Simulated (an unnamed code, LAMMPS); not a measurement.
# A ladder of settings on liquid mixture of pyrrole and H2O at 300 K (175 atoms)

Aim: see how far forces, energy, pressure and gap of liquid mixture of pyrrole and H2O at 300 K (175 atoms) move when the settings change, and what each change costs. A setting counts as converged where the r.m.s. difference of forces stays under 1 % of the r.m.s. force.

Main program and level: unnamed code; Kohn-Sham DFT, PBE+D3(BJ), PAW (set soft_2), plane waves.

Report form: the programs' logs are mostly left out.

### 1. The starting structure

The cell holds 175 atoms: 64 C, 16 N, 90 H and 5 O. Its edges and angles: a = 12.573 Å, b = 12.573 Å, c = 12.573 Å, α = 90.0°, β = 90.0°, γ = 90.0°. 16 pyrrole, 5 H2O placed at random, at 0.972 g/cm³; overlaps pushed apart, then 10 ps at 450 K with MMFF94 bonds, angles, torsions, charges and radii (Halgren, J. Comput. Chem. 17, 490 (1996)) in harmonic and 12-6 forms; SPC/E water (Berendsen, Grigera and Straatsma, J. Phys. Chem. 91, 6269 (1987)). Snapshot after 20 ps at 300 K and fixed volume.

Limits known from the start: The network of contacts between molecules at the start is that of the classical potential that made the cell, and needn't be the one that DFT or experiment would give. The density was typed from a rule of thumb and may lie off the real one at this temperature. Only the Γ point is sampled in the main run, in a cell whose shortest periodic width is 13 Å.

### 2. The classical run that made the cell

A classical potential makes the cell, at a small fraction of what the same run would cost in DFT.

This step: classical MD, MMFF94 bonds, angles, torsions, charges and radii (Halgren, J. Comput. Chem. 17, 490 (1996)) in harmonic and 12-6 forms; SPC/E water (Berendsen, Grigera and Straatsma, J. Phys. Chem. 91, 6269 (1987)) (LAMMPS 22 Jul 2025 - Update 4).

The input, in.lmp:

```
# liquid mixture of pyrrole and H2O
units real
atom_style full
boundary p p p
bond_style harmonic
angle_style harmonic
dihedral_style opls
improper_style harmonic
special_bonds lj 0 0 0.5 coul 0 0 0.75
read_data data.lmp
neigh_modify delay 0 every 1 check yes one 4000
comm_modify cutoff 12.0
timestep 0.5
thermo_style custom step time temp pe press density
thermo_modify norm yes
# push overlapping molecules apart
pair_style soft 2.6
pair_coeff * * 0.0
variable a equal ramp(1,60)
fix ad all adapt 1 pair soft a * * v_a
velocity all create 450 156085 mom yes dist gaussian
fix lim all nve/limit 0.03
fix lan all langevin 450 450 50 156086 zero yes
thermo 1000
run 3000 post no
unfix ad
pair_style lj/cut/coul/long 9.0
pair_modify mix arithmetic tail yes
pair_coeff 1 1 0.0678 3.5860   # C
pair_coeff 2 2 0.0721 3.4070   # N
pair_coeff 3 3 0.0216 2.5400   # H
pair_coeff 4 4 0.0100 1.2000   # H
pair_coeff 5 5 0.1553 3.1660   # O
pair_coeff 6 6 0.0000 1.0000   # H
# [... 19 lines left out ...]
compute msd all msd com yes
thermo 5000
fix md all nvt temp 300 300 100
run 20000 post no
print "== T300: mean square displacement over the hold $(c_msd[4]:%.2f) A^2"
unfix md
uncompute msd
write_dump all custom T300.dump id type xs ys zs modify sort id
```

Started as:

```
lmp -in in.lmp -log none -nocite
```

The input also reads data.lmp (atoms, bonds and types; not printed here).

### 3. Plane-wave single point

This run is the reference for what follows, at a cutoff of 420 eV.

The input, input.yaml:

```yaml
crystal:
  lattice:
    - [12.57343, 0.0, 0.0]
    - [0.0, 12.57343, 0.0]
    - [0.0, 0.0, 12.57343]
  atoms:
    - { symbol: C, position: [0.70433, 0.77852, 0.03413] }
    - { symbol: C, position: [0.73924, 0.80567, 0.13659] }
    - { symbol: C, position: [0.65995, 0.78148, 0.20643] }
    - { symbol: "N", position: [0.57546, 0.74461, 0.15044] }
    - { symbol: C, position: [0.60441, 0.73198, 0.04589] }
    - { symbol: H, position: [0.75915, 0.78734, 0.97206] }
    - { symbol: H, position: [0.8155, 0.83715, 0.15241] }
    - { symbol: H, position: [0.65472, 0.78152, 0.28888] }
    - { symbol: H, position: [0.50506, 0.72633, 0.17442] }
    - { symbol: H, position: [0.55511, 0.70131, 0.98348] }
    - { symbol: C, position: [0.64252, 0.82816, 0.73228] }
    - { symbol: C, position: [0.58884, 0.78968, 0.63945] }
    - { symbol: C, position: [0.62945, 0.83914, 0.54842] }
    - { symbol: "N", position: [0.7106, 0.90212, 0.58435] }
    - { symbol: C, position: [0.71621, 0.90061, 0.6927] }
    - { symbol: H, position: [0.63157, 0.80239, 0.81507] }
    - { symbol: H, position: [0.53111, 0.73092, 0.63565] }
    - { symbol: H, position: [0.60447, 0.83526, 0.46583] }
    - { symbol: H, position: [0.75098, 0.94964, 0.53225] }
    - { symbol: H, position: [0.76521, 0.952, 0.7355] }
    - { symbol: C, position: [0.92308, 0.6812, 0.51967] }
    - { symbol: C, position: [0.97564, 0.64393, 0.42752] }
    - { symbol: C, position: [0.07758, 0.62617, 0.45393] }
    - { symbol: "N", position: [0.08775, 0.62545, 0.56191] }
    - { symbol: C, position: [0.99579, 0.66944, 0.5977] }
    - { symbol: H, position: [0.84341, 0.71421, 0.53414] }
    - { symbol: H, position: [0.94201, 0.64281, 0.3509] }
    - { symbol: H, position: [0.13986, 0.60655, 0.40388] }
    - { symbol: H, position: [0.15588, 0.61591, 0.60906] }
    - { symbol: H, position: [0.97399, 0.68264, 0.67785] }
    - { symbol: C, position: [0.62975, 0.42756, 0.74812] }
    - { symbol: C, position: [0.67901, 0.49578, 0.82038] }
    [... 137 atom lines left out ...]
    - { symbol: O, position: [0.56436, 0.9806, 0.01084] }
    - { symbol: H, position: [0.5882, 0.90522, 0.01953] }
    - { symbol: H, position: [0.52868, 0.98915, 0.94028] }
    - { symbol: O, position: [0.64376, 0.27893, 0.97106] }
    - { symbol: H, position: [0.66024, 0.2107, 0.00844] }
    - { symbol: H, position: [0.70646, 0.30105, 0.92739] }
kpoints:
  mp_grid: { grid: [1, 1, 1] }
hamiltonian:
  xc: pbe
  dispersion: d3bj
scf:
  occupations: { method: fermi_dirac, width: 0.025 }
output:
  forces: true
  stress: true
  populations: intrinsic
  dos:
    method: { smearing: { sigma: 0.15 } }
    de: 0.1
    projected: { site_lists: { C: [C], H: [H], "N": ["N"], O: [O] } }
  eigenvalues: true
  write_density: true
  write_potential: true
  volumetric_format: npy
  elf: true
```

Started as:

```
dft run input.yaml --threads 8 --pin off --max-ram 15872MiB --backend cpu --events-out ev --progress --plain --runs-dir out
```

Run time: 13 s. Hardware: 8 threads of Intel Xeon Platinum 8488C (Sapphire Rapids), shared host; peak memory 2.7 GiB.

The program notes that the exchange-correlation potential is rough where the density is thin.

Numbers from this run:

```
free energy                                      : -26478.2253 eV
free energy per atom                             : -151.3041 eV/atom
SCF cycles                                       : 10
pressure                                         : 2.526 GPa
r.m.s. force component                           : 0.9657 eV/Å
longest force                                    : 4.094 eV/Å
Fermi energy                                     : 1.623 eV
gap (highest filled to lowest empty level) : 3.516 eV
```

The r.m.s. force component of 0.97 eV/Å and the pressure of 2.5 GPa set the scale for the differences below.

### 4. Support functions high

The cell is solved in localised support functions. Besides, the program derives a nominal cutoff of 631 eV for this run, against the reference's 420.

This step: Kohn-Sham DFT, PBE+D3(BJ), PAW (set soft_2), localised support functions (high) (unnamed code).

input.yaml, the sections that differ from step 3:

```yaml
scf:
  occupations: { method: fermi_dirac, width: 0.025 }
  eigensolver: { kind: { support_functions: { accuracy: high } } }
  max_iter: 150
output:
  forces: true
  stress: true
  populations: true
  dos:
    method: { smearing: { sigma: 0.08 } }
    de: 0.1
    projected: { site_lists: { C: [C], H: [H], "N": ["N"], O: [O] } }
  eigenvalues: true
# crystal, kpoints, hamiltonian: as in step 3
```

It took 4.6 min on 8 threads; peak memory 13 GiB; 35 min of CPU time.

The program notes that the band table was not solved further than the SCF left it, no search for missed states was made and it switched symmetry off.

Keys that differ from the reference: support_functions.accuracy = "high" and scf.max_iter = 150.

Forces differ from the reference by 6.2 meV/Å r.m.s., 0.64 % of their size, within a tolerance of 1 %; the energy by -3.9 meV/atom and the pressure by -0.029 GPa. It took 4.6 min and 18 cycles; the reference's time can't be set against it, since the two runs asked for unlike analyses.

### 5. Cutoff 250 eV

A lower cutoff means fewer plane waves; the question is what that does to the forces. It goes from 420 to 250 eV.

This step: Kohn-Sham DFT, PBE+D3(BJ), PAW (set soft_2), plane waves (unnamed code).

input.yaml, the sections that differ from step 4:

```yaml
scf:
  occupations: { method: fermi_dirac, width: 0.025 }
output:
  forces: true
  stress: true
  populations: true
  dos:
    method: { smearing: { sigma: 0.15 } }
    de: 0.1
    projected: { site_lists: { C: [C], H: [H], "N": ["N"], O: [O] } }
  eigenvalues: true
basis:
  ecutwfc: "250 eV"
# crystal, kpoints, hamiltonian: as in step 4
```

It took 7.7 s on 8 threads; peak memory 1.5 GiB.

The program notes that the cutoff lies under the one recommended for these potentials.

Forces differ from the reference by 286 meV/Å r.m.s., 30 % of their size, far over a tolerance of 1 %; the energy by +398 meV/atom, the pressure by +2.1 GPa and the gap by -0.070 eV. The setting is coarser than the default on purpose.

### 6. K-mesh 2×2×2

Large cells are often run on few k-points; this run checks whether the reference had enough.

Changes to input.yaml since step 5:

```diff
@@ -8,3 +8,3 @@
 kpoints:
-  mp_grid: { grid: [1, 1, 1] }
+  mp_grid: { grid: [2, 2, 2] }
 hamiltonian:
@@ -23,3 +23 @@
   eigenvalues: true
-basis:
-  ecutwfc: "250 eV"
```

Wall time 1.9 min (8 threads); peak memory 12 GiB; 13 min of CPU time.

The program notes that it cut back its work space to fit the memory limit.

Forces differ from the reference by 1.1 meV/Å r.m.s., 0.11 % of their size, well within a tolerance of 1 %; the energy by +0.086 meV/atom. It took 1.9 min and 10 cycles; the reference's time can't be set against it, since the two runs asked for unlike analyses.

### 7. Functional LDA (no dispersion)

LDA has no gradient correction and tends to overbind. Besides, the dispersion term is dropped.

This step: Kohn-Sham DFT, LDA, PAW (set soft_2), plane waves (unnamed code).

Changes to input.yaml since step 6:

```diff
@@ -8,6 +8,5 @@
 kpoints:
-  mp_grid: { grid: [2, 2, 2] }
+  mp_grid: { grid: [1, 1, 1] }
 hamiltonian:
-  xc: pbe
-  dispersion: d3bj
+  xc: lda
 scf:
@@ -17,3 +16,3 @@
   stress: true
-  populations: true
+  populations: intrinsic
   dos:
```

It took 11 s on 8 threads; peak memory 2.5 GiB; 74 s of CPU time.

Keys that differ from the reference: hamiltonian.dispersion removed and hamiltonian.xc = "lda".

Forces differ from the reference by 359 meV/Å r.m.s., 37 % of their size; the pressure by -1.8 GPa and the gap by -0.19 eV.

### 8. Support functions low

The cell is solved in localised support functions.

This step: Kohn-Sham DFT, PBE+D3(BJ), PAW (set soft_2), localised support functions (low) (unnamed code).

input.yaml, the sections that differ from step 7:

```yaml
hamiltonian:
  xc: pbe
  dispersion: d3bj
scf:
  occupations: { method: fermi_dirac, width: 0.025 }
  eigensolver: { kind: { support_functions: { accuracy: low } } }
  max_iter: 150
output:
  forces: true
  stress: true
  populations: true
  dos:
    method: { smearing: { sigma: 0.15 } }
    de: 0.1
    projected: { site_lists: { C: [C], H: [H], "N": ["N"], O: [O] } }
  eigenvalues: true
# crystal, kpoints: as in step 7
```

It took 77 s on 8 threads; peak memory 3.8 GiB; 9.6 min of CPU time.

Keys that differ from the reference: support_functions.accuracy = "low" and scf.max_iter = 150.

Forces differ from the reference by 6.5 meV/Å r.m.s., 0.67 % of their size, within a tolerance of 1 %; the energy by -3.8 meV/atom and the pressure by -0.028 GPa. It took 77 s and 11 cycles; the reference's time can't be set against it, since the two runs asked for unlike analyses.

### 9. Cutoff 300 eV

A lower cutoff means fewer plane waves; the question is what that does to the forces. It goes from 420 to 300 eV.

This step: Kohn-Sham DFT, PBE+D3(BJ), PAW (set soft_2), plane waves (unnamed code).

Changes to input.yaml since step 8:

```diff
@@ -14,4 +14,2 @@
   occupations: { method: fermi_dirac, width: 0.025 }
-  eigensolver: { kind: { support_functions: { accuracy: low } } }
-  max_iter: 150
 output:
@@ -25 +23,3 @@
   eigenvalues: true
+basis:
+  ecutwfc: "300 eV"
```

Elapsed: 8.5 s, on 8 threads; peak memory 1.8 GiB.

Forces differ from the reference by 90 meV/Å r.m.s., 9.3 % of their size, far over a tolerance of 1 %; the energy by +103 meV/atom, the pressure by +0.92 GPa and the gap by -0.018 eV. The setting is coarser than the default on purpose.

### 10. JTH PAW set (1380 eV)

Another set of potentials is tried, to see how much of the result hangs on them. Both sets freeze the same number of core electrons. Besides, the cutoff goes from 420 to 1380 eV.

This step: Kohn-Sham DFT, PBE+D3(BJ), PAW (jth set), plane waves (unnamed code).

Changes to input.yaml since step 9:

```diff
@@ -12,2 +12,3 @@
   dispersion: d3bj
+  pseudopotentials: { kind: paw, source: jth }
 scf:
@@ -23,3 +24 @@
   eigenvalues: true
-basis:
-  ecutwfc: "300 eV"
```

Elapsed: 2 min, on 8 threads; peak memory 13 GiB; 15 min of CPU time.

The program notes that it cut back its work space to fit the memory limit. Further notices: radial quadrature taken.

Keys that differ from the reference: hamiltonian.pseudopotentials.kind = "paw" and hamiltonian.pseudopotentials.source = "jth".

Forces differ from the reference by 14 meV/Å r.m.s., 1.5 % of their size; the pressure by -0.091 GPa. It took 2 min and 12 cycles; the reference's time can't be set against it, since the two runs asked for unlike analyses.

### 11. Functional r2SCAN+D3(BJ) (500 eV)

The meta-GGA r2SCAN uses the kinetic energy density as well as the density and its gradient. Besides, the parameters of the dispersion term change with the functional and the cutoff goes from 420 to 500 eV.

This step: Kohn-Sham DFT, r2SCAN+D3(BJ), PAW (set soft_2), plane waves (unnamed code).

input.yaml, the sections that differ from step 10:

```yaml
hamiltonian:
  xc: r2scan
  dispersion: d3bj
output:
  forces: true
  stress: true
  populations: intrinsic
  dos:
    method: { smearing: { sigma: 0.08 } }
    de: 0.1
    projected: { site_lists: { C: [C], H: [H], "N": ["N"], O: [O] } }
  eigenvalues: true
# crystal, kpoints, scf: as in step 10
```

It took 29 s on 8 threads; peak memory 5.6 GiB; 3.5 min of CPU time.

Notices of the run: dispersion damping borrowed.

Forces differ from the reference by 143 meV/Å r.m.s., 15 % of their size; the pressure by -1.8 GPa and the gap by +0.45 eV. It took 29 s and 10 cycles; the reference's time can't be set against it, since the two runs asked for unlike analyses.

### 12. All settings compared

Differences are against the plane-wave reference (Kohn-Sham DFT, PBE+D3(BJ), PAW (set soft_2), plane waves), whose r.m.s. force component is 0.966 eV/Å. Energies are set beside the reference only for runs with its functional, potentials and electron count. The program adds a Pulay correction for the finite basis to its stress, so pressure follows the cutoff otherwise than in a code without one. Times are for 8 threads of Intel Xeon Platinum 8488C (Sapphire Rapids), shared host. The reference's time includes ELF and grids, which some other runs skip.

```tsv
run	Δ force, r.m.s. (meV/Å)	share of r.m.s. force (%)	Δ energy (meV/atom)	Δ pressure (GPa)	Δ gap (eV)	cycles	time	host memory (GiB)
reference	-	-	-	-	-	10	13 s	2.7
support functions high	6.22	0.644	-3.89	-0.029	-2.0e-4	18	4.6 min	13
cutoff 250 eV	286	29.6	398	2.09	-0.0704	10	7.7 s	1.5
k-mesh 2×2×2	1.06	0.110	0.0856	3.0e-4	-0.004	10	1.9 min	12
functional LDA (no dispersion)	359	37.2	-	-1.77	-0.188	10	11 s	2.5
support functions low	6.48	0.671	-3.84	-0.0276	0.0023	11	77 s	3.8
cutoff 300 eV	89.8	9.30	103	0.923	-0.0184	10	8.5 s	1.8
JTH PAW set (1380 eV)	14.3	1.48	-	-0.0915	0.0021	12	2 min	13
functional r2SCAN+D3(BJ) (500 eV)	143	14.8	-	-1.75	0.447	10	29 s	5.6
```

(Part 1 of 2 ends here.)

[Logs are printed without paths, hosts, clocks, repeated set-up lines and the standing remarks that a program may print on its own settings, such as how far it seeks lower states.]

[Hosts, paths, dates, database ids (printed as entryN), source tags and the programs' standing remarks are cut or masked in the printed files.]

[The MMFF94 radii named for the starting cell were scaled by 0.96; in molecules described by MMFF94, hydrogen bound to N, O or S took a small fixed 12-6 site in their place.]
